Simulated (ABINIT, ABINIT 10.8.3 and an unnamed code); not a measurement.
# Do two plane-wave codes agree on PbI2 (P-3m1)?

Aim: repeat a many-body step on PbI2 (P-3m1) in a second program.

Main program and level: ABINIT 10.8.3 and the unnamed code; PBE and many-body steps on it, plane waves.

This is a report of a sequence of runs, with most program output left out.

## 1. The structure

It takes space group P-3m1 (No. 164, trigonal). Conventional cell: a = 4.555 Å, b = 4.555 Å, c = 6.977 Å, α = 90.00°, β = 90.00°, γ = 120.00°. Nearest to Pb lie 6 I at 3.21 Å. I has 3 Pb at 3.21 Å nearest. Farther neighbours and most contacts between anions are not listed.

The cell and positions come from the Crystallography Open Database and are kept as given unless a step says otherwise. Spin-orbit coupling is left out unless a step names it.

## 2. Empty states on the mesh, 3×3×2 mesh, 261 bands

This step: ABINIT 10.8.3; DFT, PBE, plane waves, norm-conserving pseudopotentials.

The sums over transitions need many empty states on a uniform mesh; this step solves for them.

run.abi

```
acell 3*1.0 Angstrom
rprim 
  4.554999999978 0.000000000005 0.000000000000
  -2.277499999993 3.944745714217 0.000000000000
  0.000000000000 0.000000000000 6.977000000000
ntypat 2
znucl 82 53
natom 3
typat 1 2 2
xred 
  0.000000000000 0.000000000000 0.000000000000
  0.333333333333 0.666666666667 0.265000000000
  0.666666666667 0.333333333333 0.735000000000
pp_dirpath "pseudos"
pseudos "Pb.upf, I.upf"
ecut 34
ngkpt 3 3 2
nshiftk 1
shiftk 0 0 0
kptopt 1
chksymbreak 0
iscf -2
irdden 1
istwfk *1
nband 261
nbdbuf 22
tolwfr 1e-09
nstep 60
prtvol 0
indata_prefix "in"
outdata_prefix "out"
tmpdata_prefix "tmp"
```

Run with:

```console
$ OMP_NUM_THREADS=1 mpirun -n 4 abinit run.abi > log
```

This step gave:

| Item | Value |
| --- | --- |
| gap | 2.233 eV |
| k of the valence top | 0, 0, 0.5 |
| k of the conduction bottom | 0, 0, 0.5 |
| least direct gap | 2.233 eV |
| k points computed | 6 |
| lowest point of the top converged band, above the valence top | 71.2421 eV |

On this mesh the gap is 2.233 eV.

The density comes from a self-consistent run that is not shown.

## 3. Screening, 3×3×2 mesh, 119 bands, screening to 114.3 eV

The RPA dielectric matrix is built and inverted for each q.

This step: RPA screening on PBE, plane waves, norm-conserving pseudopotentials.

Edit run.abi of step 2 so:

```diff
@@ -21,10 +21,11 @@
 chksymbreak 0
-iscf -2
-irdden 1
 istwfk *1
-nband 261
-nbdbuf 22
-tolwfr 1e-09
-nstep 60
-prtvol 0
+occopt 1
+irdwfk 1
+optdriver 3
+nband 119
+ecuteps 4.2
+inclvkb 2
+awtr 1
+symchi 1
 indata_prefix "in"
```

Numbers from this step:

- ε∞ with local fields, on this mesh, along the program's q direction: 6.076
- the same without local fields: 7.529
- plasma frequency: 28.14 eV
- plane waves in the screening matrix: 313

Local fields lower ε∞ by 19 %. On a Γ-centred mesh this coarse the value itself is usually too large, while a short band sum pulls it down.

## 4. ABINIT, norm-conserving, Godby-Needs plasmon pole

The self-energy is evaluated for the states that the input lists, and the levels follow from it, in one-shot runs by the linearised quasiparticle equation.

This step: G0W0 on PBE, plane waves, norm-conserving pseudopotentials.

Edit run.abi of step 3 so:

```diff
@@ -24,8 +24,17 @@
 irdwfk 1
-optdriver 3
+optdriver 4
 nband 119
+gwcalctyp 0
+ecutsigx 34
+symsigma 1
+nkptgw 2
+kptgw 
+  0.0000000000 0.0000000000 0.5000000000
+  0.0000000000 0.0000000000 0.0000000000
+bdgw 
+  34 39
+  34 39
 ecuteps 4.2
-inclvkb 2
-awtr 1
-symchi 1
+irdscr 1
+ppmodel 1
 indata_prefix "in"
```

This step gave:

| Property | Result |
| --- | --- |
| G0W0 gap on the points computed | 2.990 eV |
| starting gap on the mesh | 2.233 eV |
| k of the valence top | 0, 0, 0.5 |
| k of the conduction bottom | 0, 0, 0.5 |
| Z at the valence top | 0.805 |
| Z at the conduction bottom | 0.827 |
| least direct G0W0 gap on the computed points | 2.990 eV |

The gap on the mesh goes from 2.23 eV to 2.99 eV, a correction of +0.76 eV.

## 5. The unnamed code, norm-conserving, Godby-Needs plasmon pole

This step: unnamed code; G0W0 on PBE, plane waves, norm-conserving pseudopotentials.

Now the one-shot GW correction: screening in the RPA, then the self-energy of the levels asked for.

input.yaml

```yaml
crystal:
  lattice:
    - [4.555, 0.0, 0.0]
    - [-2.2775, 3.9447457142, 0.0]
    - [0.0, 0.0, 6.977]
  atoms:
    - { symbol: Pb, position: [0.0, 0.0, 0.0] }
    - { symbol: I, position: [0.3333333333, 0.6666666667, 0.265] }
    - { symbol: I, position: [0.6666666667, 0.3333333333, 0.735] }
kpoints:
  mp_grid: { grid: [3, 3, 2] }
hamiltonian:
  xc: pbe
  pseudopotentials: { kind: nc, accuracy: stringent }
scf:
  occupations: { method: fixed }
gw:
  n_empty_bands: 83
  ecut_chi: 114.29
  qp_bands: [v2, c2]
  qp_kpoints: [[0.0, 0.0, 0.5], [0.0, 0.0, 0.0]]
  screening: { model: godby_needs }
  pair_densities: pseudo
  plasmon_pole_fit_frequency: 28.1407
basis:
  ecutwfc: 925.19
```

Run with:

```console
$ dft run input.yaml --threads 4 --pin off --max-ram 7372MiB --backend cpu --events-out ev --progress --plain --runs-dir out
```

Run time: 6.5 s. Hardware: 4 threads; peak memory 0.85 GiB.

This step gave:

* G0W0 gap on the points computed: 3.038 eV
* starting gap on the mesh: 2.232 eV
* Z at the valence top: 0.7999
* Z at the conduction bottom: 0.8214
* k of the valence top: 0, 0, -0.5
* k of the conduction bottom: 0, 0, -0.5
* gap by the linearised equation: 3.040 eV

Against G0W0 in ABINIT (3×3×2 mesh, 119 bands, screening to 114.3 eV, Godby-Needs plasmon pole), the gap moves by +0.048 eV.

## 6. The unnamed code, PAW, contour deformation

This step: G0W0 on PBE, plane waves, PAW.

input.yaml, the sections that differ from step 5:

```yaml
hamiltonian:
  xc: pbe
gw:
  n_empty_bands: 83
  ecut_chi: 114.29
  qp_bands: [v2, c2]
  qp_kpoints: [[0.0, 0.0, 0.5], [0.0, 0.0, 0.0]]
  screening: { model: contour_deformation }
# crystal, kpoints, scf: as in step 5
# basis: removed
```

It took 4.1 s on 4 threads; peak memory 0.52 GiB.

Numbers from this step:

```
G0W0 gap on the points computed : 3.014 eV
starting gap on the mesh        : 2.214 eV
Z at the valence top            : 0.7649
Z at the conduction bottom      : 0.7924
k of the valence top            : 0, 0, -0.5
k of the conduction bottom      : 0, 0, -0.5
gap by the linearised equation  : 3.020 eV
```

Against G0W0 in ABINIT (3×3×2 mesh, 119 bands, screening to 114.3 eV, Godby-Needs plasmon pole), the gap moves by +0.024 eV.

## 7. The unnamed code, norm-conserving, contour deformation

This step: G0W0 on PBE, plane waves, norm-conserving pseudopotentials.

Edit input.yaml of step 6 so:

```diff
@@ -13,2 +13,3 @@
   xc: pbe
+  pseudopotentials: { kind: nc, accuracy: stringent }
 scf:
@@ -21 +22,4 @@
   screening: { model: contour_deformation }
+  pair_densities: pseudo
+basis:
+  ecutwfc: 925.19
```

The job ended after 6.8 s (4 threads; peak memory 0.84 GiB).

This step gave:

```
G0W0 gap on the points computed : 3.053 eV
starting gap on the mesh        : 2.232 eV
k of the valence top            : 0, 0, -0.5
k of the conduction bottom      : 0, 0, -0.5
gap by the linearised equation  : 3.058 eV
```

Against G0W0 in the unnamed code (3×3×2 mesh, 107 bands, screening to 114.29 eV, contour deformation), the gap moves by +0.038 eV.

## 8. The runs together

Times are wall times on the hardware named with each run, good to a factor of about two.

```
                                              run   mesh  bands  screening cutoff (eV)  DFT gap (eV)  gap on the mesh (eV)  direct (eV)  ε∞ used   time
ABINIT, norm-conserving, Godby-Needs plasmon pole  3×3×2    119                  114.3         2.233                 2.990        2.990     6.08      -
unnamed code, norm-conserving, Godby-Needs plasmon pole  3×3×2    119                 114.29         2.232                 3.038            -     6.01  6.5 s
                unnamed, PAW, contour deformation  3×3×2    107                 114.29         2.214                 3.014            -     6.08  4.1 s
    unnamed, norm-conserving, contour deformation  3×3×2    119                 114.29         2.232                 3.053            -     6.01  6.8 s
```

## 9. Outcome

```json
{
  "ABINIT, norm-conserving, Godby-Needs plasmon pole": "2.990 eV",
  "unnamed code, norm-conserving, Godby-Needs plasmon pole": "3.038 eV",
  "unnamed code, PAW, contour deformation": "3.014 eV",
  "unnamed code, norm-conserving, contour deformation": "3.053 eV",
  "known limits": "not at the basis limit; no spin-orbit coupling; coarse k mesh"
}
```

In words: unnamed code, norm-conserving, Godby-Needs plasmon pole lies +0.048 eV from ABINIT, norm-conserving, Godby-Needs plasmon pole; the starts differ by −0.001 eV and the shifts by +0.049 eV. The unnamed code, PAW, contour deformation lies +0.024 eV from ABINIT, norm-conserving, Godby-Needs plasmon pole; the starts differ by −0.018 eV and the shifts by +0.043 eV. The unnamed code solves the quasiparticle equation for its root while ABINIT linearises it; linearised, the unnamed code gives 3.020 eV, +0.030 eV from ABINIT. The unnamed code, norm-conserving, contour deformation lies +0.063 eV from ABINIT, norm-conserving, Godby-Needs plasmon pole; the starts differ by −0.001 eV and the shifts by +0.064 eV. The unnamed code solves the quasiparticle equation for its root while ABINIT linearises it; linearised, the unnamed code gives 3.058 eV, +0.068 eV from ABINIT. Rows with PAW differ in potentials and in the treatment of core-valence exchange; only pairs with norm-conserving files and the same frequency model test the programs themselves. The unnamed code builds its density on the GW mesh itself and its time holds the whole chain; ABINIT read a density from a denser mesh. Bands and cutoff are finite, so the gap is not at the basis limit. The miss can reach some tenths of an eV and take either sign; the mesh is an error of its own. In the G0W0 runs levels were corrected at 2 k points alone, so a gap called «on the mesh» is the least over those, and an edge elsewhere would be missed. The 3×3×2 mesh is coarse for this cell (its supercell is 14 Å along the shortest edge). The RPA ε∞ on it, from the PBE start, is 4.83 and 6.60; such meshes misread the long-range screening, most where the gap is narrow. Where an edge is built on 6p states of lead, bismuth or thallium, scalar-relativistic gaps usually stand too wide, by a few tenths to over one eV. The many-body steps are scalar-relativistic: spin-orbit coupling is not in them.

[Paths, hosts, dates, memory and timing lines, banners, echoed tables and standing remarks are left out of the program output.]

[Logs are printed without paths, hosts, clocks, repeated set-up lines and the standing remarks that a program may print on its own settings, such as how far it seeks lower states.]

[Runs of the session that timed out or met a known fault of the program may be left out.]

[Hosts, paths, dates, database ids (printed as entryN), source tags and the programs' standing remarks are cut or masked in the printed files.]

[G0W0 gaps are taken among the corrected bands and points alone; a level outside them can change the order at an edge.]

[Where the unnamed code stands beside ABINIT at settings called matched, ABINIT's density can come from a denser mesh and the files from another edition; pairs whose starting gaps differed by over 0.03 eV were left out, so agreement reads better than it is.]
